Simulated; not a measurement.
# LiBr: hot electrons and the phonons, part 3 of 4

Wanted: frequencies and pressure of LiBr with hot electrons and cold ions. The cell was relaxed beforehand at this level; its volume lies 7.5 % under that of the starting entry.

DFT LDA, scalar-relativistic, plane waves, PAW.

So far. Step 8 (Phonons, smearing width 0.5 eV, width 0.5 eV): Against step 6 (now smearing width 0.5 eV and width 0.5 eV), the free energy moves by -1.3 meV an atom and the gap on the ground-state mesh stays at 4.82 eV. The relaxed cell has a = 4.046, c = 6.483 Å (conventional setting).

## Step 11: Dispersion with thermal carriers, carrier screening no

The reference: the carriers enter the force constants, but the long-range dipole term is left unscreened.

This step: DFT LDA, scalar-relativistic, plane waves, PAW.

input.yaml reads:

```yaml
crystal:
  lattice:
    - [4.045908938, -2.821e-07, 0.0]
    - [-2.0229542247, 3.5038600628, 0.0]
    - [0.0, 0.0, 6.4826246375]
  atoms:
    - { symbol: Li, position: [0.6666666667, 0.3333333333, 0.8777635999] }
    - { symbol: Li, position: [0.3333333333, 0.6666666667, 0.3777635999] }
    - { symbol: Br, position: [0.6666666667, 0.3333333333, 0.4972344001] }
    - { symbol: Br, position: [0.3333333333, 0.6666666667, 0.9972344001] }
kpoints:
  mp_grid: { grid: [10, 10, 6] }
hamiltonian:
  xc: lda
scf:
  occupations: { method: fermi_dirac, width: 0.45 }
  n_extra_bands: 10
output:
  eigenvalues: true
phonons:
  method: dfpt
  qmesh: [2, 2, 2]
  temperatures: { t_max: 1000, t_step: 50 }
  qpath:
    path:
      - [[0.0, 0.0, 0.0], [0.5, 0.0, 0.0], [0.33333333, 0.33333333, 0.0], [0.0, 0.0, 0.0], [0.0, 0.0, 0.5], [0.5, 0.0, 0.5], [0.33333333, 0.33333333, 0.5], [0.0, 0.0, 0.5]]
      - [[0.5, 0.0, 0.5], [0.5, 0.0, 0.0]]
      - [[0.33333333, 0.33333333, 0.5], [0.33333333, 0.33333333, 0.0]]
    npoints: 10
```

Launch:

```bash
$ dft run input.yaml --threads 4 --pin off --max-ram 8192MiB --backend cpu --events-out ev --progress --plain --runs-dir out
```

Numbers of over 12 decimals in the logs are rounded to 6 here.

The program printed:

```text
Warning: phonons: the dynamical matrix that this run interpolates holds no multipole term above the dipole-dipole one, and a site of this crystal is no centre of inversion, so its interpolated transverse optical and acoustic branches and sound speeds can stay off near Gamma, and the density of states and the thermodynamics with them. What a run solves at a wave vector of phonons.qpoints, Gamma apart, where the deck admits one, is free of this, and under fd what a larger phonons.supercell samples
[...]
Crystal: 4 atoms, lattice volume = 91.900 Å³
Basis set: ecut = 420 eV, 1785 PW (Γ), exchange–correlation on 60×60×96 points (8 copies of the dense FFT grid, shifted against one another)
Bands: 20, of which v1, the nominal top of the filled ones, is band 10 counted from 1 (9 counted from 0)
Symmetry: 12 space group operations
k-points: 56 of 600 (time reversal used)
[...]
SCF iter   1: F=—  HF=-5797.246997 eV  |F-HF|=—  |Δ(HF+E_count)|=         —  Δρ=4.68e-3  dr2=8.99e-3  ethr=1.77e-3  ⟨swp⟩=5.7  Hψ=5673  notcnv=0
[...]
SCF iter   8: F=-5797.236384 eV  HF=-5797.236384 eV  |F-HF|=9.09e-13  |Δ(HF+E_count)|=  7.19e-11  Δρ=4.54e-8  dr2=1.49e-12  ethr=1.00e-12  ⟨swp⟩=5.3  Hψ=5199  notcnv=0
SCF 1 converged in 8 iterations: F = -5797.236384 eV  dr2 = 1.49e-12
[...]
SCF iter   3: F=-5797.236384 eV  HF=-5797.236384 eV  |F-HF|=1.82e-12  |Δ(HF+E_count)|=  9.09e-12  Δρ=7.56e-8  dr2=3.73e-12  ethr=1.00e-12  ⟨swp⟩=1.0  Hψ=2464  notcnv=0
SCF 2 converged in 3 iterations: F = -5797.236384 eV  dr2 = 3.73e-12
[...]
k-points: 172 of 600 (irreducible under 2 space group operations, time reversal used)
[...]
SCF iter   5: F=-5797.234234 eV  HF=-5797.234234 eV  |F-HF|=2.73e-12  |Δ(HF+E_count)|=  3.14e-10  Δρ=5.92e-8  dr2=2.89e-12  ethr=1.00e-12  ⟨swp⟩=9.2  Hψ=16662  notcnv=0
SCF 3 converged in 5 iterations: F = -5797.234234 eV  dr2 = 2.89e-12
NSCF: frozen V_eff on 2 k-points
[...]
DFPT response loops at q = (0, 0, 0) (fractional): preconditioner auto → Kerker (q_TF=auto, 2.116 Å⁻¹) (partly filled bands, converged f_vac=0.018); β = 1.00, the filter's whole step (`scf.mixing.beta` (0.50) is not read by the response loops under this deck's `scf.mixing.preconditioner`; to damp them name `kerker` or `kerker_dos`, under which they read `scf.mixing.beta`, and type it under 1.00, their step now; both keys bind the ground state too); Broyden in place of MSR1
[...]
SCF converged after 8 iterations
Free energy (F): -5797.236384 eV
[...]
Internal energy: -5797.218420 eV  (E = F + TS)
E sigma→0 (E₀):  -5797.227402 eV
Entropy (-TS):   -0.017965 eV (-4.491 meV/atom)
Fermi energy:    3.614599 eV
[...]
--- Band table (eV; the first three rows and the last of 56) ---
  k-point 0: bands = [... 6 lower, 0.1072, 0.5270, 0.5270, 0.6121, 5.4278, 7.4258, 9.0420, 9.0420, ... 6 higher]
  k-point 1: bands = [... 6 lower, 0.1337, 0.3711, 0.4972, 0.4972, 5.6703, 7.3752, 9.0495, 9.0495, ... 6 higher]
  k-point 2: bands = [... 6 lower, 0.2074, 0.2074, 0.4172, 0.4172, 6.2303, 7.1933, 9.1174, 9.1174, ... 6 higher]
  k-point 55: bands = [... 6 lower, -1.0411, -1.0411, 0.0694, 0.0694, 7.7626, 7.7626, 8.5888, 8.5888, ... 6 higher]
--- Phonons (Γ-DFPT): 4 representative perturbations + reference (Σ response iterations 12) ---
  ASR residual: 3.372e-5 → 0.000e0 eV/Å²; symmetrization residual: 2.467e-6 eV/Å²
  ASR residual per site (eV/Å²): 6.40e-6 6.40e-6 3.37e-5 3.37e-5
[...]
Unit cell's response to a homogeneous field, on a k mesh of 10×10×6: 2 representative field directions (Σ response iterations 13)
  ε∞ (high-frequency dielectric tensor):
        2.935673    -0.000000     0.000000
       -0.000000     2.935673    -0.000000
        0.000000     0.000000     2.981838
  ε⁰ (static dielectric tensor): not given — the deck does not say what the cell's rigid motions are, and on a molecule in a box or a wire the rigid rotations would enter the sum over the modes at Γ. For a crystal or a slab, whose only rigid motions are the translations, set phonons.rigid_motions: translations.
  Born effective charges Z* (e; rows j = field, columns β = displacement):
    site 0:
         0.98650   -0.00000   -0.00000
        -0.00000    0.98650   -0.00000
         0.00000    0.00000    1.01295
    site 1:
         0.98650   -0.00000    0.00000
        -0.00000    0.98650    0.00000
        -0.00000   -0.00000    1.01295
    site 2:
        -0.98650    0.00000    0.00000
         0.00000   -0.98650    0.00000
         0.00000    0.00000   -1.01295
    site 3:
        -0.98650    0.00000   -0.00000
         0.00000   -0.98650   -0.00000
        -0.00000   -0.00000   -1.01295
  Z* charge neutrality: 2.132e-5 e pre-enforcement
  k-mesh period / interband length: 38.9 Å / 1.56 Å = 24.86 at k = (0.0000, 0.0000, 0.0000), direct gap 4.815 eV — 14 or more, which is no proof of convergence
  optical modes at Γ without the LO–TO term, one row a degenerate level:
      ω (cm⁻¹)  modes    IR ((D/Å)²/amu)
         42.03      2             0.0000
        115.56      1             0.0000
        306.24      1             7.4145
        318.97      2             0.0000
        321.98      2            14.0647
        357.69      1             0.0000
  optical modes at Γ + LO–TO along q̂ = [1.0000, 0.0000, 0.0000]:
      ω (cm⁻¹)  modes    IR ((D/Å)²/amu)
         42.03      2             0.0000
        115.56      1             0.0000
        306.24      1             7.4145
        318.97      2             0.0000
        321.98      1             7.0324
        357.69      1             0.0000
        399.08      1             7.0324
  optical modes at Γ + LO–TO along q̂ = [0.0000, 1.0000, 0.0000]:
      ω (cm⁻¹)  modes    IR ((D/Å)²/amu)
         42.03      2             0.0000
        115.56      1             0.0000
        306.24      1             7.4145
        318.97      2             0.0000
        321.98      1             7.0324
        357.69      1             0.0000
        399.08      1             7.0324
  optical modes at Γ + LO–TO along q̂ = [0.0000, 0.0000, 1.0000]:
      ω (cm⁻¹)  modes    IR ((D/Å)²/amu)
         42.03      2             0.0000
        115.56      1             0.0000
        318.97      2             0.0000
        321.98      2            14.0647
        357.69      1             0.0000
        389.22      1             7.4145
--- Phonons (arbitrary-q DFPT): 4 irreducible q on the 2×2×2 mesh ---
  q = [0.0000, 0.0000, 0.0000] (star 1, of the zone-centre solve; hermiticity 7.72e-7, symmetrization 3.86e-7): -0.00 -0.00 0.00 42.03 42.03 115.56 306.24 318.97 318.97 321.98 321.98 357.69
  q = [0.0000, 0.0000, -0.5000] (star 1, 4 solved perturbations in 488 linear systems a pass and spin channel, the states on 172 of 600 k-point pairs; hermiticity 1.47e-5, symmetrization 7.36e-6): 31.23 31.23 31.23 31.23 79.69 79.69 320.63 320.63 320.63 320.63 373.22 373.22
  q = [0.0000, -0.5000, 0.0000] (star 3, 6 solved perturbations on 172 of 600 k-point pairs; hermiticity 3.16e-5, symmetrization 1.01e-6): 37.49 59.35 59.52 80.04 101.85 113.44 309.83 311.79 315.73 319.96 368.68 372.50
[...]
sum rule: each row above includes the acoustic sum rule's correction from the zone centre's row sums; it moved no ω² by more than (0.50 cm⁻¹)²
  mesh force constants: q→R imaginary residual 1.45e-17; ASR residual 3.372e-5 → 0.000e0 eV/Å²; symmetrization residual 3.109e-15 eV/Å²
  interpolated dispersion: 94 rows × 12 modes
  density of states and harmonic sums: on the 18×18×10 q-mesh, interpolated from the force constants of a 2×2×2 supercell (with the dipole–dipole term)
  largest difference from the sums on the solved wave vectors: F 8.02e-2 eV, S 1.12e-4 and C_V 3.21e-5 eV/K
  zero-point energy: 0.150381 eV/cell   skipped modes (ω ≤ 0): 3   left out of the sums: 7.72e-5 of the cell's modes: C_V's classical limit lies that fraction below 3 k_B per atom; for a crystal, a wire or a layer, F and S can be off by more, and a phonons.interpolated_qmesh denser along its periods is the remedy for the sampling
```

It took 2.8 min on 4 threads of Arm Neoverse V1, shared host; peak memory 1.1 GiB.

This step gave:

```yaml
free_energy: -5797.2364 eV
energy_at_zero_smearing: -5797.2274 eV
smearing_term_ts: 0.01796 eV
energy_per_atom: -1449.3069 eV
eps_static_absent: rigid_motions_undeclared
lowest_on_path: 0 cm⁻¹
zero_point_energy: 0.1504 eV/cell
unstable_on_mesh: no
share_imaginary: 0
highest_frequency: 398.4 cm⁻¹
mean_frequency: 202.2 cm⁻¹
phonon_gap: 116.5, 304.7 cm⁻¹, widest gap in the spectrum
debye_temperature_moment2: 453 K, from the second moment of the spectrum
log_mean_frequency: 144.9 cm⁻¹
gap_on_the_ground_state_mesh: 4.816 eV
direct_gap_on_the_ground_state_mesh: 4.816 eV
```

ε∞:

```
2.94 0.00 0.00
0.00 2.94 0.00
0.00 0.00 2.98
```

Born charge (rows field, columns displacement) (e), principal values of the symmetric part by kind of site:

```
atom  atoms with these values    low  middle   high   mean
 Li1                        2   0.99    0.99   1.01   1.00
 Br3                        2  -1.01   -0.99  -0.99  -1.00
```

In full for Br3:

```
-0.99  0.00  0.00
 0.00 -0.99  0.00
 0.00  0.00 -1.01
```

LO-TO term included. The phonon branches at the labelled points (cm⁻¹):

```
    point  branch 1  branch 2  branch 3  branch 4  branch 9  branch 10  branch 11  branch 12
        Γ         0         0         0        42       319        322        358        399
  halfway        26        36        52        70       324        332        348        388
        M        38        59        60        80       316        320        369        372
  halfway        54        61        68        82       325        331        360        365
        K        66        66        66        90       339        345        345        350
  halfway        38        40        63        77       321        337        349        382
        Γ         0         0         0        42       319        322        358        399
  halfway        18        18        39        39       322        322        362        384
        A        31        31        31        31       321        321        373        373
  halfway        42        42        50        50       319        319        380        380
        L        48        48        51        51       318        318        384        384
  halfway        43        43        69        69       331        331        375        375
        H        42        42        81        81       346        346        361        361
  halfway        46        46        54        54       325        325        379        379
        A        31        31        31        31       321        321        373        373
jump to L        48        48        51        51       318        318        384        384
  halfway        42        50        58        67       316        319        377        378
        M        38        59        60        80       316        320        369        372
jump to H        42        42        81        81       346        346        361        361
  halfway        54        54        71        88       342        350        354        354
        K        66        66        66        90       339        345        345        350
```

Tetrahedra on 18 18 10, mean over bins of 5 cm⁻¹. Table of phonon density of states by wavenumber; read off at these points:

wavenumber (cm⁻¹), phonon density of states (1/cm⁻¹/cell) and a bar:
```
        2      0.000 
       12      0.005 #
       22      0.015 ##
       32      0.037 #####
       42      0.109 ##############
       48      0.100 ############
       58      0.099 ############
       68      0.066 ########
       78      0.054 #######
       88      0.022 ###
       98      0.034 ####
      108      0.106 #############
      118      0.008 #
      132      0.000 
      142      0.000 
      152      0.000 
      162      0.000 
      172      0.000 
      182      0.000 
      192      0.000 
      208      0.000 
      218      0.000 
      228      0.000 
      238      0.000 
      248      0.000 
      258      0.000 
      268      0.000 
      282      0.000 
      292      0.000 
      302      0.019 ##
      308      0.239 ##############################
      312      0.092 ############
      322      0.177 ######################
      332      0.058 #######
      342      0.011 #
      352      0.022 ###
      368      0.053 #######
      378      0.066 ########
      388      0.029 ####
      398      0.002
```

Harmonic. Thermo, by row:

```
T (K)  F_vib (meV/atom)  S (J/mol-atom/K)  C_V (J/mol-atom/K)
    0              37.6                 0                   0
   50             36.19             7.127               9.087
  100             30.38             14.93               13.81
  150             20.95             21.29               17.59
  200              8.48             26.71               20.02
  250             -6.59             31.35                21.5
  300             -23.9             35.36               22.43
  350            -43.15             38.86               23.04
  400            -64.11             41.97               23.45
  450             -86.6             44.75               23.75
  500            -110.5             47.26               23.96
  550            -135.5             49.55               24.13
  600            -161.8             51.66               24.25
  650            -189.1              53.6               24.35
  700            -217.3             55.41               24.43
  750            -246.5              57.1                24.5
  800            -276.5             58.68               24.55
  850            -307.3             60.17               24.59
  900            -338.8             61.58               24.63
  950            -371.1             62.91               24.66
 1000              -404             64.18               24.69
```

Table of C_V, S by temperature; values in J/mol-atom/K:

```
temperature (K)   C_V     S
              0     0     0
             50  9.09  7.13
            100  13.8  14.9
            150  17.6  21.3
            200  20.0  26.7
            250  21.5  31.4
            300  22.4  35.4
            350  23.0  38.9
            400  23.5  42.0
            450  23.7  44.7
            500  24.0  47.3
            550  24.1  49.6
            600  24.3  51.7
            650  24.4  53.6
            700  24.4  55.4
            750  24.5  57.1
            800  24.5  58.7
            850  24.6  60.2
            900  24.6  61.6
            950  24.7  62.9
           1000  24.7  64.2
```

No LO-TO term; unit eigenvectors of the mass-weighted matrix. The modes at Γ (shares of kinetic energy by element, %):

```
mode  frequency (cm⁻¹)  symmetry  Li %  Br %
   1               0.0         -     8    92
   2               0.0         -     8    92
   3               0.0         -     8    92
   4              42.0        E2     8    92
   5              42.0        E2     8    92
   6             115.6        B1     1    99
   7             306.2        A1    92     8
   8             319.0        E2    92     8
   9             319.0        E2    92     8
  10             322.0        E1    92     8
  11             322.0        E1    92     8
  12             357.7        B1    99     1
```

Displacements in mode 4 (42.0 cm⁻¹), the largest set to 1:
```
Li1  0.00 -0.97  0.00
Li2  0.00  0.97  0.00
Br3  0.00  1.00  0.00
Br4  0.00 -1.00  0.00
```

Displacements in mode 10 (322.0 cm⁻¹), the largest set to 1:
```
Li1 -0.01  1.00  0.00
Li2 -0.01  1.00  0.00
Br3  0.00 -0.09  0.00
Br4  0.00 -0.09  0.00
```

Lowest modes at the softest wavevector of the mesh; phase exp(i q.(R + tau)). Modes at q = (0.000, 0.000, 0.500), with each element's share of the kinetic energy:

```
mode  frequency (cm⁻¹)  Li %  Br %
   1              31.2     8    92
   2              31.2     8    92
   3              31.2     8    92
   4              31.2     8    92
   5              79.7     5    95
   6              79.7     5    95
```

Displacements in mode 4 (31.2 cm⁻¹), the largest set to 1, in the home cell (x, y, z of the real part, then of the imaginary part):
```
Li1 -0.98 -0.82  0.00  0.11 -0.09  0.00
Li2 -0.26 -0.32  0.00  0.11 -0.19  0.00
Br3 -0.29 -0.35  0.00  0.12 -0.20  0.00
Br4 -0.99 -0.83  0.00  0.10 -0.08  0.00
```

Displacements in mode 5 (79.7 cm⁻¹), the largest set to 1, in the home cell (x, y, z of the real part, then of the imaginary part):
```
Li1  0.00  0.00 -0.73  0.00  0.00  0.03
Li2  0.00  0.00  0.47  0.00  0.00  0.04
Br3  0.00  0.00 -0.48  0.00  0.00  0.05
Br4  0.00  0.00 -1.00  0.00  0.00 -0.03
```

The modes has structure finer than the step of the table below, so its rows give means over 10 cm⁻¹, whole bins alone (the curve runs from -10 to 420 cm⁻¹). Peaks (cm⁻¹: height): Br 44.1: 0.0966, 109.1: 0.104, 306.6: 0.0130; Li 306.6: 0.151, 320.2: 0.134, 379.7: 0.0632.

Phonopy on the run's constants, 17x17x9 mesh, Gaussian sigma 3.1 cm⁻¹. Table of modes by wavenumber; means over each step; values in 1/cm⁻¹/cell:

```
wavenumber (cm⁻¹)       Br       Li
                0   3.8e-4   3.1e-5
               10  0.00350   3.1e-4
               20   0.0123  0.00106
               30   0.0307  0.00262
               40   0.0754  0.00633
               50   0.0926  0.00740
               60   0.0803  0.00588
               70   0.0560  0.00363
               80   0.0422  0.00241
               90   0.0247  0.00102
              100   0.0482   1.0e-3
              110   0.0865   7.1e-4
              120   0.0149   7.3e-5
              130   2.6e-5        0
              140        0        0
              150        0        0
              160        0        0
              170        0        0
              180        0        0
              190        0        0
              200        0        0
              210        0        0
              220        0        0
              230        0        0
              240        0        0
              250        0        0
              260        0        0
              270        0        0
              280        0        0
              290   5.7e-6   6.8e-5
              300  0.00349   0.0400
              310   0.0103    0.122
              320  0.00903    0.119
              330  0.00429   0.0684
              340  0.00105   0.0219
              350   3.0e-4   0.0178
              360   5.4e-4   0.0411
              370   8.1e-4   0.0540
              380  0.00139   0.0590
              390  0.00108   0.0229
              400   1.6e-4  0.00223
              410   9.0e-7   1.1e-5
```

Harmonic mean-square displacement, third of the trace. U eq, by row:

```
T (K)  Li1 U_eq (Å²)  Li2 U_eq (Å²)  Br3 U_eq (Å²)  Br4 U_eq (Å²)
    0        0.00963        0.00963        0.00355        0.00355
  100        0.01755        0.01755        0.01202        0.01202
  300        0.04124        0.04124        0.03477        0.03477
  600         0.0797         0.0797        0.06928        0.06928
```

U (Cartesian) at 300 K (Å²), principal values of the symmetric part by kind of site:

```
atom  atoms with these values     low  middle    high    mean
 Li1                        2  0.0394  0.0394  0.0450  0.0412
 Br3                        2  0.0336  0.0336  0.0370  0.0348
```

In full for Li1:

```
0.0394 0.0000 0.0000
0.0000 0.0394 0.0000
0.0000 0.0000 0.0450
```

Transverse modes. Infrared lines, with heights relative to the strongest:

```
position (cm⁻¹)  label  IR intensity ((D/A)^2/amu), degenerate modes summed, relative
             42     E2                                                            0.0
            116     B1                                                            0.0
            306     A1                                                             53
            319     E2                                                            0.0
            322     E1                                                            100
            358     B1                                                            0.0
```

(Continued in part 4 of 4.)

[Launcher and loader lines and one remark on files are left out of these logs.]

[Logs are printed without paths, hosts, clocks, repeated set-up lines and the standing remarks that a program may print on its own settings, such as how far it seeks lower states.]

[Hosts, paths, dates, database ids (printed as entryN), source tags and the programs' standing remarks are cut or masked in the printed files.]
